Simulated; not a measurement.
**CuSiO3: parallel and opposed starts**

Aim: find out whether CuSiO3 carries moments, and which collinear order costs least.

Program: an electronic-structure code. Level of theory: PBE with U = 6 eV on Cu d; plane-wave spin-polarised DFT, collinear, PAW, self-consistent single point; PAW set soft_1. Results are calculated unless marked as measured.

### Step 1. The structure

The structure is orthorhombic, space group Pmma (No. 51). The conventional cell has a = 8.958 Å, b = 2.860 Å, c = 4.918 Å, α = 90.00°, β = 90.00°, γ = 90.00°. Nearest to Si lie 4 O at 1.64 to 1.67 Å. Nearest to Cu lie 4 O at 1.93 Å. O has 1 Si at 1.64 Å and 2 Cu at 1.93 Å nearest. Nearest to O lie 2 Si at 1.67 Å. Farther neighbours and most contacts between anions are not listed.

### Step 2. Run 1 (ferro ++)

The first start has every moment pointing the same way.

Input file input.yaml:

```yaml
crystal:
  lattice:
    - [8.958139, 0.0, 0.0]
    - [0.0, 2.860253, 0.0]
    - [0.0, 0.0, 4.918236]
  atoms:
    - { symbol: Si, position: [0.75, 0.5, 0.877859] }
    - { symbol: Si, position: [0.25, 0.5, 0.122141] }
    - { symbol: Cu, position: [0.5, 0.0, 0.5], spin: 1.0 }
    - { symbol: Cu, position: [0.0, 0.0, 0.5], spin: 1.0 }
    - { symbol: O, position: [0.597254, 0.5, 0.695657] }
    - { symbol: O, position: [0.402746, 0.5, 0.304343] }
    - { symbol: O, position: [0.902746, 0.5, 0.695657] }
    - { symbol: O, position: [0.097254, 0.5, 0.304343] }
    - { symbol: O, position: [0.25, 0.0, 0.945232] }
    - { symbol: O, position: [0.75, 0.0, 0.054768] }
magnetization:
  spin_polarized: true
kpoints:
  mp_grid: { grid: [4, 8, 6] }
hamiltonian:
  xc: pbe
  hubbard:
    sites: [{ species: Cu, l: d, u_eff: 6.0 }]
    projectors: ortho-atomic
  pseudopotentials: { kind: paw, paw: { folder: soft_1 } }
scf:
  occupations: { method: fermi_dirac, width: 0.05 }
checkpoint:
  write: ground.run
  compress: false
  write_wavefunctions: false
  write_every: 100000
output:
  write_density: true
  write_potential: true
  elf: true
  volumetric_format: npy
```

Run with:

```sh
dft run input.yaml --threads 8 --pin off --max-ram 15360MiB --backend cpu --events-out ev --progress --plain --runs-dir out
```

Numbers of over 12 decimals in the logs are rounded to 6 here.

Log:

```text
Engine: dft, x86_64-unknown-linux-gnu
Pseudopotentials: kind: paw
Pseudopotential: Si, paw, valence charge 4, recommended cutoff 420 eV (normal), soft_1/Si.paw
Pseudopotential: Cu, paw, valence charge 19, recommended cutoff 420 eV (normal), soft_1/Cu.paw
Pseudopotential: O, paw, valence charge 6, recommended cutoff 420 eV (normal), soft_1/O.paw
Functional definition: PBE
  parameter kappa = 0.804
  parameter beta = 0.066725
  exchange = pbe_x(kappa = kappa, mu = beta*pi^2/3)
  correlation = pbe_c(beta = beta)
Crystal: 10 atoms, lattice volume = 126.018 Å³
Basis set: ecut = 420 eV, 2493 PW (Γ)
Bands: 52, of which v1, the nominal top of the filled ones, is band 41 counted from 1 (40 counted from 0)
Symmetry: 8 space group operations
Space group: Pmma (ITA 51), of the structure as read, at distance tolerance 5.0e-5 Å
Magnetic group: BNS 51.289 (UNI 387), of the structure as read, at distance tolerance 5.0e-5 Å
k-points: 60 of 192
Non-local potential: Si, projectors of the file, l = 0: 2, l = 1: 2, l = 2: 1
Non-local potential: Cu, projectors of the file, l = 0: 3, l = 1: 2, l = 2: 3, l = 3: 1
Non-local potential: O, projectors of the file, l = 0: 2, l = 1: 2, l = 2: 1
PAW form: soft (Blöchl's): semilocal exchange-correlation on the pseudo side does not see the compensation charge
PAW one-centre angular grid: Si, 110 points (default); XC on 64 Gauss nodes
PAW one-centre angular grid: Cu, 590 points (default); XC on 64 Gauss nodes
PAW one-centre angular grid: O, 110 points (default); XC on 64 Gauss nodes
Initial density: superposition of atomic densities (chi_scale 0.1, normalization cell, long waves kept (reshape's long-wave potential 0.19 eV rms))
Starting moments: Σ|m| = 2 μB on 2 of 10 sites
Initial wavefunctions: pseudopotential atomic-orbital guess
Functional: x = pbe(κ = 0.804, μ = 0.219515), c = pbe(β = 0.066725)
SCF iter   1: F=—  HF=-17930.867598 eV  |F-HF|=—  |Δ(HF+E_count)|=         —  Δρ=1.22e-1 (↑3.36e-2 ↓1.22e-1)  dr2=2.06e1  dr2_m=4.08e0  M=0.405 μB ∫|m|=0.447 μB  β_m=0.30  ethr=3.10e-3  ⟨swp⟩=6.7  Hψ=26061  notcnv=0  defer=19
preconditioner: auto → Kerker (q_TF=auto, 2.540 Å⁻¹)  [metal: Δε(μ)=0.009 eV  Ē_g=15.310 eV  σ=0.050 eV  W_gap=0.04  n_scr=26 (ndim 8)  ℏωp=26.9 eV  f_vac=0.065  D(μ)=4.56/eV (n_scr^D=32)]
spin=Collinear: Kerker preconditioning applied to the charge; magnetization (m = ρ↑ − ρ↓) channel mixes plain (no charge-response kernel on spin).
SCF iter   2: F=—  HF=-17927.739825 eV  |F-HF|=—  |Δ(HF+E_count)|=    3.13e0  Δρ=5.22e-2 (↑3.43e-2 ↓5.22e-2)  dr2=5.41e0  dr2_m=1.27e0  M=0.766 μB ∫|m|=0.814 μB  β_m=0.30  ethr=3.10e-3  ⟨swp⟩=2.9  Hψ=13333  notcnv=0  defer=422
SCF iter   3: F=—  HF=-17927.022794 eV  |F-HF|=—  |Δ(HF+E_count)|=   7.17e-1  Δρ=2.47e-2 (↑2.42e-2 ↓2.47e-2)  dr2=1.85e0  dr2_m=3.54e-1  M=1.096 μB ∫|m|=1.146 μB  β_m=0.30  ethr=3.10e-3  ⟨swp⟩=3.1  Hψ=11413  notcnv=0  defer=430
SCF iter   4: F=—  HF=-17927.115362 eV  |F-HF|=—  |Δ(HF+E_count)|=   9.26e-2  Δρ=2.03e-2 (↑1.44e-2 ↓2.03e-2)  dr2=5.44e-1  dr2_m=1.42e-1  M=1.633 μB ∫|m|=1.692 μB  β_m=1.00  ethr=2.25e-3  ⟨swp⟩=3.0  Hψ=10398  notcnv=0  defer=430
SCF iter   5: F=—  HF=-17927.505520 eV  |F-HF|=—  |Δ(HF+E_count)|=   3.90e-1  Δρ=1.69e-2 (↑7.52e-3 ↓1.69e-2)  dr2=2.34e-1  dr2_m=1.28e-1  M=1.981 μB ∫|m|=2.082 μB  β_m=1.00  ethr=6.63e-4  ⟨swp⟩=3.1  Hψ=11623  notcnv=0  defer=433
SCF iter   6: F=—  HF=-17927.699651 eV  |F-HF|=—  |Δ(HF+E_count)|=   1.94e-1  Δρ=9.13e-3 (↑4.35e-3 ↓9.13e-3)  dr2=1.99e-1  dr2_m=1.07e-2  M=2.000 μB ∫|m|=2.120 μB  β_m=1.00  ethr=2.85e-4  ⟨swp⟩=2.0  Hψ=6622  notcnv=0  defer=433
SCF iter   7: F=—  HF=-17927.865211 eV  |F-HF|=—  |Δ(HF+E_count)|=   1.66e-1  Δρ=9.72e-3 (↑5.87e-3 ↓9.72e-3)  dr2=1.40e-1  dr2_m=5.46e-3  M=2.000 μB ∫|m|=2.119 μB  β_m=0.30  ethr=2.43e-4  ⟨swp⟩=3.0  Hψ=11100  notcnv=0  defer=418
Mixer restart at iter 7: flushing history
spin-set hold released at iteration 7 (site moments contracting): the magnetisation degrees of freedom join the quasi-Newton model from the next iteration; the mixer history was flushed
SCF iter   8: F=—  HF=-17927.967742 eV  |F-HF|=—  |Δ(HF+E_count)|=   1.03e-1  Δρ=2.71e-3 (↑2.71e-3 ↓1.91e-3)  dr2=1.03e-2  dr2_m=2.74e-3  M=2.000 μB ∫|m|=2.127 μB  β_m=0.54  ethr=1.71e-4  ⟨swp⟩=2.1  Hψ=9968  notcnv=0  defer=402
SCF iter   9: F=—  HF=-17928.103387 eV  |F-HF|=—  |Δ(HF+E_count)|=   1.36e-1  Δρ=4.36e-3 (↑2.56e-3 ↓4.36e-3)  dr2=1.83e-2  dr2_m=1.12e-2  M=2.000 μB ∫|m|=2.133 μB  β_m=0.77  ethr=1.26e-5  ⟨swp⟩=2.0  Hψ=11204  notcnv=0  defer=402
SCF iter  10: F=—  HF=-17928.198108 eV  |F-HF|=—  |Δ(HF+E_count)|=   9.47e-2  Δρ=6.70e-3 (↑1.50e-3 ↓6.70e-3)  dr2=6.33e-2  dr2_m=9.32e-3  M=2.000 μB ∫|m|=2.138 μB  β_m=0.84  ethr=1.26e-5  ⟨swp⟩=2.0  Hψ=12116  notcnv=0  defer=402
SCF iter  11: F=—  HF=-17928.186122 eV  |F-HF|=—  |Δ(HF+E_count)|=   1.20e-2  Δρ=1.26e-3 (↑6.07e-4 ↓1.26e-3)  dr2=5.14e-3  dr2_m=2.77e-4  M=2.000 μB ∫|m|=2.132 μB  β_m=0.80  ethr=1.26e-5  ⟨swp⟩=2.0  Hψ=12461  notcnv=0  defer=413
SCF iter  12: F=—  HF=-17928.185242 eV  |F-HF|=—  |Δ(HF+E_count)|=   8.80e-4  Δρ=3.12e-4 (↑2.76e-4 ↓3.12e-4)  dr2=6.52e-4  dr2_m=1.12e-5  M=2.000 μB ∫|m|=2.130 μB  β_m=0.90  ethr=6.27e-6  ⟨swp⟩=2.1  Hψ=9161  notcnv=0  defer=413
SCF iter  13: F=—  HF=-17928.185330 eV  |F-HF|=—  |Δ(HF+E_count)|=   8.81e-5  Δρ=2.78e-4 (↑9.77e-5 ↓2.78e-4)  dr2=1.10e-4  dr2_m=1.81e-5  M=2.000 μB ∫|m|=2.130 μB  β_m=0.91  ethr=7.95e-7  ⟨swp⟩=2.0  Hψ=9038  notcnv=0  defer=413
SCF iter  14: F=—  HF=-17928.185349 eV  |F-HF|=—  |Δ(HF+E_count)|=   1.83e-5  Δρ=6.15e-5 (↑5.05e-5 ↓6.15e-5)  dr2=1.84e-5  dr2_m=2.48e-7  M=2.000 μB ∫|m|=2.130 μB  β_m=0.95  ethr=1.34e-7  ⟨swp⟩=2.0  Hψ=9549  notcnv=0  defer=413
SCF iter  15: F=—  HF=-17928.185356 eV  |F-HF|=—  |Δ(HF+E_count)|=   7.24e-6  Δρ=3.88e-5 (↑3.79e-5 ↓3.88e-5)  dr2=6.97e-6  dr2_m=2.62e-8  M=2.000 μB ∫|m|=2.130 μB  β_m=0.96  ethr=2.25e-8  ⟨swp⟩=2.0  Hψ=9667  notcnv=0  defer=413
SCF iter  16: F=—  HF=-17928.185356 eV  |F-HF|=—  |Δ(HF+E_count)|=   4.39e-7  Δρ=1.92e-5 (↑8.97e-6 ↓1.92e-5)  dr2=5.70e-7  dr2_m=8.25e-8  M=2.000 μB ∫|m|=2.130 μB  β_m=0.92  ethr=8.51e-9  ⟨swp⟩=2.0  Hψ=9742  notcnv=0  defer=413
SCF iter  17: F=—  HF=-17928.185357 eV  |F-HF|=—  |Δ(HF+E_count)|=   2.81e-7  Δρ=1.05e-5 (↑5.23e-6 ↓1.05e-5)  dr2=3.18e-7  dr2_m=1.12e-8  M=2.000 μB ∫|m|=2.130 μB  β_m=0.96  ethr=6.95e-10  ⟨swp⟩=2.4  Hψ=10180  notcnv=0  defer=413
SCF iter  18: F=-17928.185357 eV  HF=-17928.185357 eV  |F-HF|=8.71e-9  |Δ(HF+E_count)|=   4.83e-8  Δρ=3.71e-6 (↑1.96e-6 ↓3.71e-6)  dr2=4.32e-8  dr2_m=1.46e-9  M=2.000 μB ∫|m|=2.130 μB  ethr=1.22e-10  ⟨swp⟩=10.3  Hψ=22539  notcnv=0
SCF 1 converged in 18 iterations: F = -17928.185357 eV  dr2 = 4.32e-8
  greatest PAW one-centre occupation: 1.000 electrons in one spin orbital (limit 2), on the Cu atom at site 3 (counted from 0), in its partial waves of l = 0
SCF converged after 18 iterations
Magnetization: 2.0000 μB (42.0000 up, 40.0000 down)
Absolute magnetization: 2.0996 μB (∫|ρ↑−ρ↓|, with the PAW one-centre terms)
Spin contamination: 0.0017 ħ² per cell (⟨S²⟩ above its minimum at these occupations)
Per-site moments (μB) at R_I (Å): [(0.00465378, 0.674701), (0.00465378, 0.674701), (0.697104, 0.796699), (0.697104, 0.796699), (0.111595, 0.674701), (0.111595, 0.674701), (0.111595, 0.674701), (0.111595, 0.674701), (0.016864, 0.690528), (0.016864, 0.690528)]
Free energy (F): -17928.185357 eV
Harris-Foulkes:  -17928.185357 eV  (|F-HF|=8.71e-9)
Internal energy: -17928.185357 eV  (E = F + TS)
E sigma→0 (E₀):  -17928.185357 eV
Entropy (-TS):   -0.000000 eV (-0.000 meV/atom)
Fermi energy:    6.126075 eV
--- Per-component energies (eV) ---
  E_band       = -1286.518078
  E_kinetic    = 1620.796419
  E_local      = -15793.379843  (includes V_loc(G=0)·N_el)
  E_nonlocal   = 2130.900398
  E_hartree    = 6675.640808
  E_xc         = -679.070007
  E_vxc        = -819.935105  (∫ρ·V_xc dr)
  E_hubbard    = 1.662271  (on-site DFT+U / exact-exchange correction)
  E_vhub       = -52.548804  (the Hubbard potential's part of the band-sum identity)
  E_paw        = -5619.766434  (= ΣΔE_a)
  E_vpaw       = -1723.649991  (= ΣTr[D̂ρ^β])
  E_aug_tail   = 0.007130  (compensation charges beyond the density's cutoff)
  E_ewald      = -6264.976098
  E_smearing   = -0.000000  (= −TS)
  E_closure    = -0.000000  (closes the sum)
  Σ components = -17928.185357   (vs F -17928.185357, Δ=0.00e0)
--- Band table (eV; the first three rows and the last of 120) ---
  k-point 0 ↑: bands = [... 37 lower, 3.3867, 3.4206, 4.4920, 5.1181, 5.3561, 8.7590, 10.4396, 11.8158, ... 7 higher]
  k-point 1 ↑: bands = [... 37 lower, 3.3934, 3.5936, 4.5328, 5.1142, 5.3514, 9.0760, 10.5839, 11.8546, ... 7 higher]
  k-point 2 ↑: bands = [... 37 lower, 3.4069, 3.8384, 4.6266, 5.1064, 5.3411, 9.8874, 10.9312, 11.7692, ... 7 higher]
  k-point 59 ↓: bands = [... 37 lower, 3.4883, 4.4069, 4.4069, 7.0950, 7.0950, 12.8178, 12.8178, 13.0852, ... 7 higher]
Occupation matrices written to <dir>
```

Elapsed: 17 s, on 8 threads of Intel Xeon at 2.70GHz, shared host; peak memory 1.1 GiB; 1.9 min of CPU time.

Site moment by atom:

| atom | site moment (μB) |
| --- | --- |
| Si1 | 0.005 |
| Si2 | 0.005 |
| Cu3 | 0.697 |
| Cu4 | 0.697 |
| O5 | 0.112 |
| O6 | 0.112 |
| O7 | 0.112 |
| O8 | 0.112 |
| O9 | 0.017 |
| O10 | 0.017 |

The run ends ferromagnetic, with moments up to 0.697 μB.

Spin density in the ac plane at fractional y = 0.500, with atoms of Si and O within 0.2 Å of it.

Ten even steps from '_' (0.00 e/Å³) to '@' (0.25 e/Å³), each cell a mean:
```
__________________________________________________
__________________________________________________
______________________________..____________..____
__________________________..++**..__________****..
__________________________..**++____________++**..
____________________________....____________....__
__________________________________________________
__::==..__________..==::__________________________
__==@@--__________::@@==__________________________
__..--::__________::--..__________________________
__________________________________________________
__________________________________________________
__________________________________________________
```
Columns run along a (9.0 Å), rows up along c (4.9 Å). Atoms in or near the plane, at fractional coordinates: Si at (0.75, 0.88), Si at (0.25, 0.12), O at (0.60, 0.70), O at (0.40, 0.30), O at (0.90, 0.70), O at (0.10, 0.30).

Valence density in the ac plane at fractional y = 0.500, with atoms of Si and O within 0.2 Å of it. It is the smooth field of the valence electrons, not physical close to the nuclei.

Ten steps, logarithmic in the rise over the least value, from '0' (0.0 e/Å³) to '9' (7.1 e/Å³), each cell a mean:
```
0001123221000122332223221
1000111110001345542245543
2100000000013588753357885
3100000000013799854358997
3110000000013689753347986
3221100011223466531135664
3444311124443233210012332
4687532357864211000000112
5899743469985210000000012
4898643468985200000000002
3566532356653100001100001
1234322234321000112211000
0012222222100001123322100
```
Columns run along a (9.0 Å), rows up along c (4.9 Å). Atoms in or near the plane, at fractional coordinates: Si at (0.75, 0.88), Si at (0.25, 0.12), O at (0.60, 0.70), O at (0.40, 0.30), O at (0.90, 0.70), O at (0.10, 0.30).

ELF in the ac plane at fractional y = 0.500, with atoms of Si and O within 0.2 Å of it. It is the smooth field of the valence electrons, not physical close to the nuclei.

Ten even steps from '0' (0.00) to '9' (0.83), each cell a mean:
```
0000112110000244311113442
3000011100003799842348997
6100000000016999983289999
6100000000016975994499579
4100000000004887983389788
1122200022211489851158985
1477620257741135420024531
5899841489985101100001101
8957963697588300000000002
9978972698799400000000004
7999842489997300000000002
3677413246763000011110000
0122111112210001111111100
```
Columns run along a (9.0 Å), rows up along c (4.9 Å). Atoms in or near the plane, at fractional coordinates: Si at (0.75, 0.88), Si at (0.25, 0.12), O at (0.60, 0.70), O at (0.40, 0.30), O at (0.90, 0.70), O at (0.10, 0.30).

(Part 1 of 2 ends here.)

[Logs and program files are shortened in this print: banners, set-up blocks, solver, clock and traceback lines can be left out without a mark of their own.]

[Logs are printed without paths, hosts, clocks, repeated set-up lines and the standing remarks that a program may print on its own settings, such as how far it seeks lower states.]

[Hosts, paths, dates, database ids (printed as entryN), source tags and the programs' standing remarks are cut or masked in the printed files.]

[Where a cell is said to come from a database of computed structures, the database is the Materials Project.]
